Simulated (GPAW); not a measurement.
# Near-edge structure at the Zn K edge of TiZnO3 (R-3), part 2 of 3

Aim: the near-edge shape at the Zn K edge of TiZnO3 (R-3), and what the core hole does to it.

GPAW 26.7.0; X-ray absorption from dipole matrix elements to empty bands, plane-wave PAW LDA.

So far. Step 2 (Ground state of the crystal): The mesh shows a gap of 3.02 eV, so the hole is first treated in a charged cell, without the excited electron. Step 3 (Spectrum without a core hole, Zn atom 1): Main maxima below 30 eV (height): 3.0 eV (0.16), 9.2 eV (2.09), 13.0 eV (1.51) and 27.8 eV (0.74). A K edge sees empty p states on the absorber.

**5. Spectrum with FCH, Zn atom 1**

The holes are 5.1 Å apart. In GPAW the data set carries the hole's charge, so charge=0 means a charged cell and charge=-1 a neutral one. The excited electron is left out and a uniform background balances the charge. After the field has converged, empty bands are computed with the density fixed and the dipole matrix elements are summed.

xas.py

```python
import numpy as np
from ase import Atoms
from ase.parallel import parprint, paropen
from gpaw import GPAW, PW, FermiDirac, Mixer, MixerDif, setup_paths
from gpaw.test import gen
setup_paths.insert(0, '.')
gen('Zn', name='fch1s', xcname='LDA', corehole=(1, 0, 1), write_xml=True)
from gpaw.mpi import world
world.barrier()

atoms = Atoms('Zn2Ti2O6',
    cell=[[-5.12920026, 0, 0],
     [2.56460013, -4.44201773, 0],
     [2.56460013, 1.48067258, 4.69462364]],
    scaled_positions=[[0.721352, 0.360676, 0.082028],
     [0.278648, 0.639324, 0.917972],
     [0.291204, 0.145602, 0.436806],
     [0.708796, 0.854398, 0.563194],
     [0.487272, 0.0505, 0.263732],
     [0.82696, 0.77646, 0.263732],
     [0.213232, 0.436772, 0.263732],
     [0.17304, 0.22354, 0.736268],
     [0.512728, 0.9495, 0.736268],
     [0.786768, 0.563228, 0.736268]],
    pbc=True)
atoms.calc = calc = GPAW(legacy_gpaw=True, mode=PW(500, force_complex_dtype=True), xc='LDA', setups={0: 'fch1s'},
    kpts={'size': (5, 5, 5), 'gamma': True}, occupations=FermiDirac(0.02),
    charge=0, mixer=Mixer(0.1, 5, 50), maxiter=150,
    convergence={'density': 0.0001, 'eigenstates': 1e-6}, txt='scf.txt')
energy = atoms.get_potential_energy() + calc.get_reference_energy()
ef = calc.get_fermi_level()
out = dict(energy=energy, fermi=ef, forces=atoms.get_forces().tolist())
parprint(f'all-electron energy {energy:.4f} eV, Fermi level {ef:.4f} eV')
ev = np.array([[calc.get_eigenvalues(k, s) for k in range(len(calc.get_ibz_k_points()))] for s in range(calc.get_number_of_spins())])
out['homo'], out['lumo'], out['counts'] = ev[ev < ef].max(), ev[ev > ef].min(), sorted(set((ev < ef).sum((0, 2)).tolist()))
out['filled'] = (ev[:, 0] < ef).sum(1).tolist()

from ase.units import Ha
from gpaw.xas import dipole_matrix_elements
nb = int(calc.get_number_of_electrons() / 2) + 77
top, nb = nb, nb + 8 + nb // 12
nscf = calc.fixed_density(kpts={'size': (5, 5, 5), 'gamma': True}, nbands=nb,
    convergence={'bands': top, 'eigenstates': 5e-3}, maxiter=60, txt='nscf.txt')
cell = atoms.cell.array
ops = [cell.T @ U.T @ np.linalg.inv(cell.T) for U in nscf.wfs.kd.symmetry.op_scc]
filled = [42]  # bands filled in the ground state, by spin
E = np.arange(-6, 34, 0.1)
fwhm = np.interp(E, [4, 25], [1.67, 3.5])
Y, X, zero, highest = 0, 0, 1e9, 1e9
for spin in range(nscf.get_number_of_spins()):
    wfs = nscf.wfs
    mine = wfs.bd.get_slice()  # this rank's bands
    A = dipole_matrix_elements(wfs.setups[0])
    eps = np.zeros((wfs.kd.nibzkpts, nb))
    d = np.zeros((3, A.shape[1], wfs.kd.nibzkpts, nb), complex)
    for kpt in wfs.kpt_u:
        if kpt.s == spin and 0 in kpt.P_ani:
            eps[kpt.k, mine] = kpt.eps_n * Ha
            d[:, :, kpt.k, mine] = (kpt.weight * wfs.nspins / 2) ** 0.5 * np.inner(A, kpt.P_ani[0])
    world.sum(eps)
    world.sum(d)
    T = np.einsum('amkn,bmkn->abkn', d, d.conj()).real
    T = sum(np.einsum('ai,ijkn,bj->abkn', R, T, R) for R in ops) / len(ops)
    empty = np.ones_like(eps, bool) & (np.arange(nb) >= filled[spin])
    zero, highest = min(zero, eps[empty].min()), min(highest, eps[:, top - 1].min())
    lines = [(eps, T, empty)] if spin == 0 else lines + [(eps, T, empty)]
for eps, T, empty in lines:
    f = np.einsum('aakn->akn', T).reshape(3, -1)
    x = eps.ravel() - zero
    w = np.interp(x, E, fwhm) / 2.35482
    g = np.exp(-0.5 * ((E[:, None] - x) / w) ** 2) / (w * (2 * np.pi) ** 0.5)
    Y = Y + (f * empty.ravel()) @ g.T
    X = X + (f * ~empty.ravel()) @ g.T
out.update(E=E.round(2).tolist(), xas=Y.tolist(), xes=X.tolist(), zero=zero, valid=highest - zero, nk=len(eps), nb=nb)
for i in range(0, len(E), 10):
    parprint(f'{E[i]:7.2f}', *(f'{v:10.3e}' for v in Y[:, i]))
import json
with paropen('out.json', 'w') as f:
    json.dump(out, f)
```

On the command line:

```
> OMP_NUM_THREADS=1 mpirun -n 4 gpaw python xas.py
```

Numbers of over 12 decimals in the logs are rounded to 6 here.

Output:

```text
Input parameters:
  convergence: {density: 0.0001,
                eigenstates: 1e-06}
  kpts: {gamma: True,
         size: (5, 5, 5)}
  maxiter: 150
  mixer: {backend: pulay,
          beta: 0.1,
          method: separate,
          nmaxold: 5,
          weight: 50}
  mode: {ecut: 500.0,
         force_complex_dtype: True,
         name: pw}
  occupations: {fixmagmom: False,
                name: fermi-dirac,
                width: 0.02}
  setups: {0: fch1s}

Initialize ...

[... PAW data sets ...]

Reference energy: -146411.475794  # eV

Spin-paired calculation

[... convergence settings ...]
Symmetries present (total): 1
  [... symmetry matrices ...]

125 k-points: 5 x 5 x 5 Monkhorst-Pack grid
63 k-points in the irreducible part of the Brillouin zone
       k-points in crystal coordinates                weights
   0:     0.00000000    0.00000000    0.00000000          1/125
   1:     0.00000000    0.00000000    0.20000000          2/125
   2:     0.00000000    0.00000000    0.40000000          2/125
   3:     0.00000000    0.20000000   -0.40000000          2/125
   4:     0.00000000    0.20000000   -0.20000000          2/125
   5:     0.00000000    0.20000000    0.00000000          2/125
   6:     0.00000000    0.20000000    0.20000000          2/125
   7:     0.00000000    0.20000000    0.40000000          2/125
   8:     0.00000000    0.40000000   -0.40000000          2/125
   9:     0.00000000    0.40000000   -0.20000000          2/125
          ...
  62:     0.40000000    0.40000000    0.40000000          2/125

Wave functions: Plane wave expansion
  Cutoff energy: 500.000 eV
  Number of coefficients (min, max): 2693, 2738
  Pulay-stress correction: 0.000000 eV/Ang^3 (de/decut=0.000000)
  Using FFTW library
  Wavefunction extrapolation:
    Improved wavefunction reuse through dual PAW basis

Occupation numbers: Fermi-Dirac:
  width: 0.0200  # eV

Eigensolver
   Davidson(niter=2)

Densities:
  Coarse grid: 27*27*30 grid
  Fine grid: 54*54*60 grid
  Total Charge: 1.000000

Density mixing:
  Method: separate
  Backend: pulay
  Linear mixing parameter: 0.1
  old densities: 5
  Width of damping distribution: 1.1
  Damping of long wavelength oscillations: 50

[... Hamiltonian set-up ...]
Number of atoms: 10
Number of atomic orbitals: 68
Number of bands in calculation: 55
Number of valence electrons: 84
Bands to converge: occupied

... initialized

Initializing position-dependent things.

Density initialized from atomic densities
Creating initial wave functions:
  55 bands from LCAO basis set

                   OZn
            O
           O TiTiO
                O
        ZO

Atomic positions and initial magnetic moments

Positions:
   0 Zn    -2.564600   -1.480673    0.385091    ( 0.0000,  0.0000,  0.0000)
   1 Zn     2.564600   -1.480673    4.309533    ( 0.0000,  0.0000,  0.0000)
   2 Ti    -0.000000    0.000000    2.050640    ( 0.0000,  0.0000,  0.0000)
   3 Ti     0.000000   -2.961345    2.643984    ( 0.0000,  0.0000,  0.0000)
   4 O     -1.693436    0.166179    1.238122    ( 0.0000,  0.0000,  0.0000)
   5 O     -1.573967   -3.058548    1.238122    ( 0.0000,  0.0000,  0.0000)
   6 O      0.702803   -1.549648    1.238122    ( 0.0000,  0.0000,  0.0000)
   7 O      1.573967    0.097203    3.456501    ( 0.0000,  0.0000,  0.0000)
   8 O      1.693436   -3.127524    3.456501    ( 0.0000,  0.0000,  0.0000)
   9 O     -0.702803   -1.411697    3.456501    ( 0.0000,  0.0000,  0.0000)

Unit cell:
           periodic     x           y           z      points  spacing
  1. axis:    yes   -5.129200    0.000000    0.000000    27     0.1391
  2. axis:    yes    2.564600   -4.442018    0.000000    27     0.1569
  3. axis:    yes    2.564600    1.480673    4.694624    30     0.1565

  Lengths:   5.129200   5.129200   5.550591
  Angles:   90.000000 117.518884 120.000000

Effective grid spacing dv^(1/3) = 0.1697

iter:   1  -101.613200
iter:   2   -95.613569   -0.63  -0.96
iter:   3   -91.694112   -0.74  -1.08
iter:   4   -91.510957   -1.96  -1.41
iter:   5   -91.654162   -1.14  -1.42
iter:   6   -91.309894   -1.51  -1.72
iter:   7   -91.296938   -2.93  -2.14
iter:   8   -91.249561   -2.80  -2.19
iter:   9   -91.238767   -3.53  -2.46
iter:  10   -91.237001c  -3.71  -2.76
iter:  11   -91.235620c  -4.45  -3.08
iter:  12   -91.235489c  -5.17  -3.38
iter:  13   -91.235470c  -5.61  -3.60
iter:  14   -91.235460c  -6.76c -3.71
iter:  15   -91.235444c  -5.86  -3.77
iter:  16   -91.235444c  -7.11c -4.12c

Converged after 16 iterations.

Dipole moment: (-0.964664, -0.060137, -0.711339) |e|*Ang

Energy contributions relative to reference atoms: (reference = -146411.475794)

Kinetic:        +25.367572
Potential:      -51.923610
External:        +0.000000
XC:             -65.149362
Entropy (-ST):   -0.000000
Local:           +0.469956
SIC:             +0.000000
--------------------------
Free energy:    -91.235444
Extrapolated:   -91.235444

Showing only first 2 kpts
 Kpt  Band  Eigenvalues  Occupancy
  0    40      4.26542    2.00000
  0    41      4.26548    2.00000
  0    42      7.47603    0.00000
  0    43      8.18785    0.00000

  1    40      4.19489    2.00000
  1    41      4.39040    2.00000
  1    42      7.56555    0.00000
[...]
Fermi level: 5.71864

Gap: 2.837 eV
Transition (v -> c):
  (s=0, k=1, n=41, [0.00, 0.00, 0.20]) -> (s=0, k=49, n=42, [0.40, 0.00, -0.20])
Direct/indirect transitions are different
Direct gap: 2.883 eV
Transition at: (s=0, k=49, n=41, [0.40, 0.00, -0.20])

Forces in eV/Ang:
  0 Zn   -0.00000   -0.00001   -0.23715
  1 Zn    0.00000    0.00000   -0.33040
  2 Ti   -0.00000    0.00000    0.33492
  3 Ti   -0.00000   -0.00001    0.41715
  4 O    -0.65859   -0.86591   -0.46815
  5 O    -0.42065    1.00330   -0.46804
  6 O     1.07921   -0.13746   -0.46804
  7 O    -0.55842   -0.10578    0.41133
  8 O     0.37086   -0.43075    0.41146
  9 O     0.18760    0.53659    0.41135
Scalar-relativistic atomic LDA calculation for Zn (Zinc, Z=30)
Core hole in 1s state (1s occupation: 1.0)
600 radial gridpoints.
|------------------------------------------------|
|------------------------------------------------|
[... the atom generator's iteration count ...]

Energy contributions:
-------------------------
Kinetic:    +1455.313461
XC:           -60.592874
Potential:  -2831.921453
-------------------------
Total:      -1437.200866

state      eigenvalue         ekin         rmax
-----------------------------------------------
1s^1.0 :  -362.370562   457.247084        0.033
2s^2.0 :   -45.586324    89.692358        0.186
2p^6.0 :   -40.551796    88.902557        0.147
3s^2.0 :    -5.578362    20.178333        0.572
3p^6.0 :    -3.921210    18.278078        0.568
3d^10.0:    -1.035193    13.091422        0.530
4s^2.0 :    -0.603317     2.163486        1.866
4p^0.0 :    -0.343743     1.345124        2.300
-----------------------------------------------
(units: Bohr and Hartree)

Generating PAW setup
Kinetic energy of the core from tauc = 1332.765430293097
Cutoffs:
rc(s)=2.430
rc(p)=2.400
rc(d)=2.230
rc(vbar)=2.260
rc(comp)=2.200
rc(nct)=2.430

Kinetic energy of the core states: 1320.072273
Charge: 1.0
Core electrons: 17.0
Valence electrons: 12.0
Pseudo-core charge: 0.063801
Shape function alpha=2.066
Pseudo-electron charge 3.436182
state    eigenvalue         norm
--------------------------------
4s(2) :    -0.603317     1.206269
*s    :     0.396683
4p(0) :    -0.343743     1.021921
*p    :     0.656257
3d(10):    -1.035193     0.095984
*d    :    -0.035193
--------------------------------

Diagonalizing with gridspacing h=0.050

state   all-electron     PAW
-------------------------------
4s:      -0.603317    -0.603615
4p:      -0.343743    -0.343956
3d:      -1.035193    -1.035651
*f:                   -0.018332
-------------------------------
all-electron energy -146502.7112 eV, Fermi level 5.7186 eV
[...]
31.00  1.144e-07  1.144e-07  1.212e-07
  32.00  1.177e-07  1.177e-07  1.456e-07
  33.00  1.194e-07  1.194e-07  1.702e-07
```

Wall time 1.8 min (4 MPI ranks of Intel Xeon 6975P-C (Granite Rapids), shared host); peak memory 0.51 GiB.

The Zn K spectrum, Zn atom 1, full core hole (charged cell) (energy from the lowest empty level; intensity scaled to a mean of 1 over the first 20 eV; polarised curves are means over the symmetry-equivalent atoms):

```csv
E (eV),isotropic,ε ⊥ c,ε ∥ c
-2.00,0.00,0.00,0.00
-1.25,0.01,0.01,0.01
-0.50,0.04,0.05,0.04
0.25,0.14,0.15,0.13
1.00,0.21,0.20,0.21
1.75,0.18,0.18,0.18
2.50,0.23,0.25,0.18
3.25,0.30,0.31,0.28
4.00,0.30,0.21,0.48
4.75,0.62,0.29,1.28
5.50,1.55,1.00,2.66
6.25,2.65,2.44,3.08
7.00,2.99,3.38,2.22
7.75,2.38,2.74,1.66
8.50,1.77,1.79,1.73
9.25,1.51,1.44,1.66
10.00,1.25,1.27,1.21
10.75,1.06,1.14,0.92
11.50,1.08,1.12,1.00
12.25,1.12,1.11,1.15
13.00,1.07,1.05,1.10
13.75,0.98,1.02,0.88
14.50,0.88,1.00,0.65
15.25,0.77,0.91,0.50
16.00,0.67,0.78,0.44
16.75,0.60,0.68,0.45
17.50,0.57,0.61,0.49
18.25,0.57,0.58,0.56
19.00,0.57,0.55,0.62
19.75,0.57,0.53,0.65
20.50,0.57,0.54,0.64
21.25,0.57,0.56,0.59
22.00,0.56,0.59,0.52
22.75,0.54,0.59,0.45
23.50,0.52,0.57,0.42
24.25,0.51,0.54,0.44
25.00,0.51,0.53,0.49
25.75,0.54,0.54,0.55
26.50,0.58,0.57,0.59
27.25,0.60,0.61,0.59
28.00,0.60,0.62,0.57
28.75,0.59,0.61,0.54
29.50,0.58,0.60,0.54
30.25,0.58,0.59,0.56
31.00,0.60,0.59,0.63
31.75,0.64,0.60,0.72
```

Main maxima below 30 eV (height): 6.8 eV (3.02) and 12.2 eV (1.12). 

The hole costs E(hole) − E(ground) = 9664.95 eV, and the lowest empty level of the hole cell on the spectrum's mesh lies at 7.23 eV, which puts the zero at 9672.18 eV. One term is added: -30.82 eV, since the hole is spin-paired here and a spin-polarised one costs that much less in the free atom (computed apart). The photon energy is then 9641.36 eV. The tabulated edge of the element is 9659 eV. The functional and the charged cell's background leave an error in such absolute values: in the free atom LDA prices this hole 19.1 eV below PBE (computed apart), and PBE is itself good to a few eV.

**6. Excitation energy, Zn atom 1**

With the excited electron kept in the cell the system stays neutral, and the energy difference is an excitation energy by itself. In a small cell that electron takes up a good share of the lowest empty band, or all of one, which shifts the value from the true onset.

Changed against the first core-hole run: core hole to XCH, with the smearing that suits a partly filled band.

scf.py

```python
import numpy as np
from ase import Atoms
from ase.parallel import parprint, paropen
from gpaw import GPAW, PW, FermiDirac, Mixer, MixerDif, setup_paths
from gpaw.test import gen
setup_paths.insert(0, '.')
gen('Zn', name='fch1s', xcname='LDA', corehole=(1, 0, 1), write_xml=True)
from gpaw.mpi import world
world.barrier()

atoms = Atoms('Zn2Ti2O6',
    cell=[[-5.12920026, 0, 0],
     [2.56460013, -4.44201773, 0],
     [2.56460013, 1.48067258, 4.69462364]],
    scaled_positions=[[0.721352, 0.360676, 0.082028],
     [0.278648, 0.639324, 0.917972],
     [0.291204, 0.145602, 0.436806],
     [0.708796, 0.854398, 0.563194],
     [0.487272, 0.0505, 0.263732],
     [0.82696, 0.77646, 0.263732],
     [0.213232, 0.436772, 0.263732],
     [0.17304, 0.22354, 0.736268],
     [0.512728, 0.9495, 0.736268],
     [0.786768, 0.563228, 0.736268]],
    pbc=True)
atoms.calc = calc = GPAW(legacy_gpaw=True, mode=PW(500, force_complex_dtype=True), xc='LDA', setups={0: 'fch1s'},
    kpts={'size': (5, 5, 5), 'gamma': True}, occupations=FermiDirac(0.04),
    charge=-1, mixer=Mixer(0.1, 5, 50), maxiter=150,
    convergence={'density': 0.0001, 'eigenstates': 1e-6}, txt='scf.txt')
energy = atoms.get_potential_energy() + calc.get_reference_energy()
ef = calc.get_fermi_level()
out = dict(energy=energy, fermi=ef, forces=atoms.get_forces().tolist())
parprint(f'all-electron energy {energy:.4f} eV, Fermi level {ef:.4f} eV')
ev = np.array([[calc.get_eigenvalues(k, s) for k in range(len(calc.get_ibz_k_points()))] for s in range(calc.get_number_of_spins())])
out['homo'], out['lumo'], out['counts'] = ev[ev < ef].max(), ev[ev > ef].min(), sorted(set((ev < ef).sum((0, 2)).tolist()))
out['filled'] = (ev[:, 0] < ef).sum(1).tolist()
import json
with paropen('out.json', 'w') as f:
    json.dump(out, f)
```

On the command line:

```
> OMP_NUM_THREADS=1 mpirun -n 4 gpaw python scf.py
```

Output:

```text
Input parameters:
  charge: -1
  convergence: {density: 0.0001,
                eigenstates: 1e-06}
  kpts: {gamma: True,
         size: (5, 5, 5)}
  maxiter: 150
  mixer: {backend: pulay,
          beta: 0.1,
          method: separate,
          nmaxold: 5,
          weight: 50}
  mode: {ecut: 500.0,
         force_complex_dtype: True,
         name: pw}
  occupations: {fixmagmom: False,
[...]
*s    :     0.396683
4p(0) :    -0.343743     1.021921
*p    :     0.656257
3d(10):    -1.035193     0.095984
*d    :    -0.035193
--------------------------------

Diagonalizing with gridspacing h=0.050

state   all-electron     PAW
-------------------------------
4s:      -0.603317    -0.603615
4p:      -0.343743    -0.343956
3d:      -1.035193    -1.035651
*f:                   -0.018332
-------------------------------
all-electron energy -146495.2500 eV, Fermi level 7.6998 eV
[key lines of the parts left out:]
Converged after 15 iterations.
Dipole moment: (-0.826618, -0.092221, -0.671652) |e|*Ang
Free energy:    -83.788396
Fermi level: 7.69985
```

The job ended after 57 s (4 MPI ranks; peak memory 0.31 GiB; 3.8 min of CPU time).

The total-energy difference is 9672.41 eV. With the free-atom term of -30.82 eV for this edge, the photon energy is 9641.59 eV.

**7. Reference energy of the cell**

The mesh changes for the next run, so it gets a reference energy of its own.

Edit scf.py of step 6 so:

```diff
@@ -6,3 +6,3 @@
 setup_paths.insert(0, '.')
-gen('Zn', name='fch1s', xcname='LDA', corehole=(1, 0, 1), write_xml=True)
+gen('Zn', name='nch1s', xcname='LDA', corehole=(1, 0, 0), write_xml=True)
 from gpaw.mpi import world
@@ -25,5 +25,5 @@
     pbc=True)
-atoms.calc = calc = GPAW(legacy_gpaw=True, mode=PW(500, force_complex_dtype=True), xc='LDA', setups={0: 'fch1s'},
-    kpts={'size': (5, 5, 5), 'gamma': True}, occupations=FermiDirac(0.04),
-    charge=-1, mixer=Mixer(0.1, 5, 50), maxiter=150,
+atoms.calc = calc = GPAW(legacy_gpaw=True, mode=PW(500, force_complex_dtype=True), xc='LDA', setups={0: 'nch1s'},
+    kpts={'size': (1, 1, 1), 'gamma': True}, occupations=FermiDirac(0.02),
+    charge=0, mixer=Mixer(0.1, 5, 50), maxiter=150,
     convergence={'density': 0.0001, 'eigenstates': 1e-6}, txt='scf.txt')
```

Output:

```text
Input parameters:
  convergence: {density: 0.0001,
                eigenstates: 1e-06}
  kpts: {gamma: True,
         size: (1, 1, 1)}
  maxiter: 150
  mixer: {backend: pulay,
          beta: 0.1,
          method: separate,
          nmaxold: 5,
          weight: 50}
  mode: {ecut: 500.0,
         force_complex_dtype: True,
         name: pw}
  occupations: {fixmagmom: False,
                name: fermi-dirac,
[...]
*s    :     0.771506
4p(0) :    -0.045217     1.008310
*p    :     0.954783
3d(10):    -0.383140     0.154691
*d    :     0.616860
--------------------------------

Diagonalizing with gridspacing h=0.050

state   all-electron     PAW
-------------------------------
4s:      -0.228494    -0.228671
4p:      -0.045217    -0.045275
3d:      -0.383140    -0.383726
*f:                    0.072913
-------------------------------
all-electron energy -156167.2822 eV, Fermi level 5.8686 eV
[key lines of the parts left out:]
Converged after 15 iterations.
Dipole moment: (-0.000000, -0.000000, -0.000000) |e|*Ang
Free energy:    -76.132311
Fermi level: 5.86863
```

It took 7.5 s on 4 MPI ranks; peak memory 0.2 GiB.

The run finished; it serves as a test, and its numbers are not taken as the result.

(Continued in part 3 of 3.)

[Banner, clock and machine lines of the logs are left out without a mark of their own.]

[Logs are printed without paths, hosts, clocks, repeated set-up lines and the standing remarks that a program may print on its own settings, such as how far it seeks lower states.]

[Hosts, paths, dates, database ids (printed as entryN), source tags and the programs' standing remarks are cut or masked in the printed files.]

[Lists of maxima count a maximum above −3 eV only where it reaches 4 % of the highest in the window and stands out from its surroundings by 2 % of it (1.5 % where it reaches 55 %); shoulders and weaker maxima are passed over, and of the rest the first, up to two pre-edge ones and the few strongest are named.]
